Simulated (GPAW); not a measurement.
## A GW chain in GPAW: SrGaSiH (P3m1)

How does a plane-wave GW calculation on SrGaSiH (P3m1) run from the first input to the gap?

Calculated with GPAW 26.7.0; LDA and many-body steps on it, plane waves.

Most raw output is cut from this account.

## Step 1: The structure

It takes space group P3m1 (No. 156, trigonal). Conventional cell: a = 4.188 Å, b = 4.188 Å, c = 5.003 Å, α = 90.00°, β = 90.00°, γ = 120.00°. Sr has 3 H at 2.47 Å and 3 Si at 3.28 Å and 3 Ga at 3.31 Å nearest. Nearest to Ga lie 1 H at 1.77 Å and 3 Si at 2.47 Å. Nearest to Si lie 3 Ga at 2.47 Å and 3 Sr at 3.28 Å and 3 H at 3.33 Å. H has 1 Ga at 1.77 Å and 3 Sr at 2.47 Å nearest. Farther neighbours are not listed.

Coordinates:

```cif
data_structure
_symmetry_space_group_name_H-M 'P 1'
_symmetry_Int_Tables_number 1
_cell_length_a 4.1881
_cell_length_b 4.1881
_cell_length_c 5.0025
_cell_angle_alpha 90.000
_cell_angle_beta 90.000
_cell_angle_gamma 120.000
_cell_volume 75.99
loop_
_atom_site_label
_atom_site_type_symbol
_atom_site_fract_x
_atom_site_fract_y
_atom_site_fract_z
_atom_site_occupancy
Sr1 Sr 0.00000 0.00000 0.00000 1
Ga2 Ga 0.66667 0.33333 0.54940 1
Si3 Si 0.33333 0.66667 0.44440 1
H4 H 0.66667 0.33333 0.90310 1
```

The cell and positions come from the Crystallography Open Database and are kept as given unless a step says otherwise.

## Step 2: Ground state

This step: GPAW 26.7.0; DFT, LDA, plane waves, PAW.

The ground-state density comes first.

Input file run.py:

```python
import json
import numpy as np
from gpaw.mpi import world
from ase import Atoms
from gpaw import GPAW, PW, FermiDirac

atoms = Atoms(['Sr', 'Ga', 'Si', 'H'],
    cell=[[4.1881000000, 0.0000000000, 0.0000000000],
      [-2.0940500000, 3.6270009936, 0.0000000000],
      [0.0000000000, 0.0000000000, 5.0025000000]],
    scaled_positions=[[0.0000000000, 0.0000000000, 0.0000000000],
      [0.6666666667, 0.3333333333, 0.5494000000],
      [0.3333333333, 0.6666666667, 0.4444000000],
      [0.6666666667, 0.3333333333, 0.9031000000]],
    pbc=(True, True, True))
calc = GPAW(mode=PW(600),
    xc='LDA',
    kpts={'size': (6, 6, 6), 'gamma': True},
    occupations=FermiDirac(0.001),
    nbands=-8,
    convergence={'density': 1e-6, 'bands': -3},
    maxiter=100,
    txt='gs.txt')
atoms.calc = calc
res = {'energy': atoms.get_potential_energy()}
kpts = calc.get_ibz_k_points()
res['kpts'] = kpts
res['eigenvalues'] = [calc.get_eigenvalues(kpt=k) for k in range(len(kpts))]
res['n_electrons'] = calc.get_number_of_electrons()
calc.write('gs.gpw')

if world.rank == 0:
    with open('result.json', 'w') as f:
        json.dump(res, f, default=lambda x: x.tolist())
```

Started as:

```
mpirun -n 4 gpaw python run.py
```

It took 11 s on 4 MPI ranks of Arm Neoverse V1, shared host; peak memory 0.7 GiB; 42 s of CPU time.

Numbers from this step:

| Quantity | Value |
| --- | --- |
| total energy | -16.79 eV |
| gap | 0.3488 eV |
| k of the valence top | 0, 0, 0.5 |
| k of the conduction bottom | 0.5, 0.5, 0 |
| least direct gap | 0.9562 eV |

The gap is indirect, with the least direct gap 0.61 eV higher.

## Step 3: Empty states on the mesh, 3×3×2 mesh, 100 bands

The sums over transitions need many empty states on a uniform mesh; this step solves for them.

Input file run.py:

```python
import json
import numpy as np
from gpaw.mpi import world
from gpaw import GPAW

calc = GPAW('gs.gpw').fixed_density(kpts={'size': (3, 3, 2), 'gamma': True},
    nbands=116,
    convergence={'bands': 100},
    txt='nscf.txt')
calc.write('full.gpw', mode='all')
res = {}
kpts = calc.get_ibz_k_points()
res['kpts'] = kpts
res['eigenvalues'] = [calc.get_eigenvalues(kpt=k) for k in range(len(kpts))]
res['n_electrons'] = calc.get_number_of_electrons()

if world.rank == 0:
    with open('result.json', 'w') as f:
        json.dump(res, f, default=lambda x: x.tolist())
```

Started as:

```
mpirun -n 4 gpaw python run.py
```

Wall time 16 s (4 MPI ranks); peak memory 0.71 GiB; 63 s of CPU time.

This step gave:

| Item | Value |
| --- | --- |
| gap | 0.6911 eV |
| k of the valence top | 0, 0, 0.5 |
| k of the conduction bottom | 0.3333, 0.3333, 0 |
| least direct gap | 0.9562 eV |
| k points computed | 6 |
| lowest point of the top converged band, above the valence top | 54.7723 eV |

On this mesh the gap is 0.691 eV. The earlier step found 0.349 eV, so this mesh misses an edge.

## Step 4: Screening and self-energy, 3×3×2 mesh, 90 bands, screening to 65 eV

G0W0 replaces the xc potential by the self-energy, built once from these orbitals. Only a window of levels is corrected, while the sums run over the empty bands that the input names.

This step: G0W0 on LDA, plane waves, PAW.

Input file run.py:

```python
import json
import numpy as np
from gpaw.mpi import world
from gpaw.response.g0w0 import G0W0

gw = G0W0('full.gpw',
    filename='gw',
    kpts=[0, 1, 4],
    bands=(7, 11),
    ecut=65,
    nbands=90,
    integrate_gamma='WS',
    ppa=True)
gw.calculate()
res = {mode: {k: v for k, v in r.items() if k != 'sigma_eskwn'}
       for mode, r in gw.all_results.items()}

if world.rank == 0:
    with open('result.json', 'w') as f:
        json.dump(res, f, default=lambda x: x.tolist())
```

Started as:

```
mpirun -n 4 gpaw python run.py
```

Elapsed: 13 s, on 4 MPI ranks; peak memory 1.3 GiB.

Numbers from this step:

```
G0W0 gap on the points computed              : 1.243 eV
least direct G0W0 gap on the computed points : 1.915 eV
Z at the valence top                         : 0.7743
Z at the conduction bottom                   : 0.7917
starting gap on the mesh                     : 0.6911 eV
k of the valence top                         : 0, 0, 0.5
k of the conduction bottom                   : 0.3333, 0.3333, 0
```

The gap on the mesh goes from 0.69 eV to 1.24 eV, a correction of +0.55 eV. The start differs from the 0.35 eV found before because the two sample other k points.

Limits: finite bands, cutoff and mesh; no spin-orbit coupling; coarse k mesh. v1 is the top filled band, c1 the lowest empty one. Levels before and after the correction, in eV, zero at the valence-band top of each column:

|  | conduction bottom | valence top |
| --- | --- | --- |
| Kohn-Sham | 0.69 | 0.00 |
| G0W0 | 1.24 | 0.00 |

|  | level | energy (eV) |
| --- | --- | --- |
| Kohn-Sham | (0 0 0.5) v2 | -0.250 |
| Kohn-Sham | (0 0 0.5) v1 | 0.000 |
| Kohn-Sham | (0 0 0.5) c1 | 0.956 |
| Kohn-Sham | (0 0 0.5) c2 | 1.697 |
| Kohn-Sham | (0.333 0.333 0) v2 | -2.987 |
| Kohn-Sham | (0.333 0.333 0) v1 | -0.884 |
| Kohn-Sham | (0.333 0.333 0) c1 | 0.691 |
| Kohn-Sham | (0.333 0.333 0) c2 | 2.463 |
| G0W0 | (0 0 0.5) v2 | -0.165 |
| G0W0 | (0 0 0.5) v1 | 0.000 |
| G0W0 | (0 0 0.5) c1 | 1.915 |
| G0W0 | (0 0 0.5) c2 | 2.455 |
| G0W0 | (0.333 0.333 0) v2 | -3.056 |
| G0W0 | (0.333 0.333 0) v1 | -0.802 |
| G0W0 | (0.333 0.333 0) c1 | 1.243 |
| G0W0 | (0.333 0.333 0) c2 | 3.054 |

## Step 5: Where the time went

Times are wall times on 4 MPI ranks of Arm Neoverse V1, shared host, good to a factor of about two.

| step | time | share | memory (GiB) |
| --- | --- | --- | --- |
| ground state | 11 s | 27 % | 0.7 |
| empty states on the mesh | 16 s | 40 % | 0.71 |
| screening and self-energy | 13 s | 33 % | 1.3 |

## Step 6: What came out

| Item | Value |
| --- | --- |
| LDA gap | 0.35 eV, indirect |
| G0W0 gap on the mesh | 1.24 eV |
| G0W0 gap over the zone (rigid shift) | 0.90 eV |
| GW settings | 3×3×2 mesh, 90 bands, screening to 65 eV, Godby-Needs plasmon pole |
| known limits | not at the basis limit; no spin-orbit coupling; coarse k mesh |

G0W0 moves the gap on the mesh from 0.69 eV to 1.24 eV (+0.55 eV), with Z of 0.77 and 0.79 at the edges. The mesh misses the band edges by 0.34 eV in all; a rigid shift gives 0.90 eV for the zone. Only 3 of the mesh's irreducible points were corrected, so a valley elsewhere could overtake. Bands and cutoff are finite, so the gap is not at the basis limit. The miss can reach some tenths of an eV and take either sign; the mesh is an error of its own. These stock PAW sets were not made for GW; the filled d or f shell of Ga lies in the frozen core, which bears on start and correction. In the G0W0 run levels were corrected at 3 k points alone, so a gap called «on the mesh» is the least over those, and an edge elsewhere would be missed. A denser mesh or path gives a starting gap of 0.35 eV: the GW mesh misses a band edge, so its gaps are not the fundamental one. The 3×3×2 mesh is coarse for this cell, which bears on the long-range parts of exchange and screening. The many-body steps are scalar-relativistic: spin-orbit coupling is not in them.

[Paths, hosts, dates, memory and timing lines, banners, echoed tables and standing remarks are left out of the program output.]

[Logs are printed without paths, hosts, clocks, repeated set-up lines and the standing remarks that a program may print on its own settings, such as how far it seeks lower states.]

[Runs of the session that timed out or met a known fault of the program may be left out.]

[Hosts, paths, dates, database ids (printed as entryN), source tags and the programs' standing remarks are cut or masked in the printed files.]
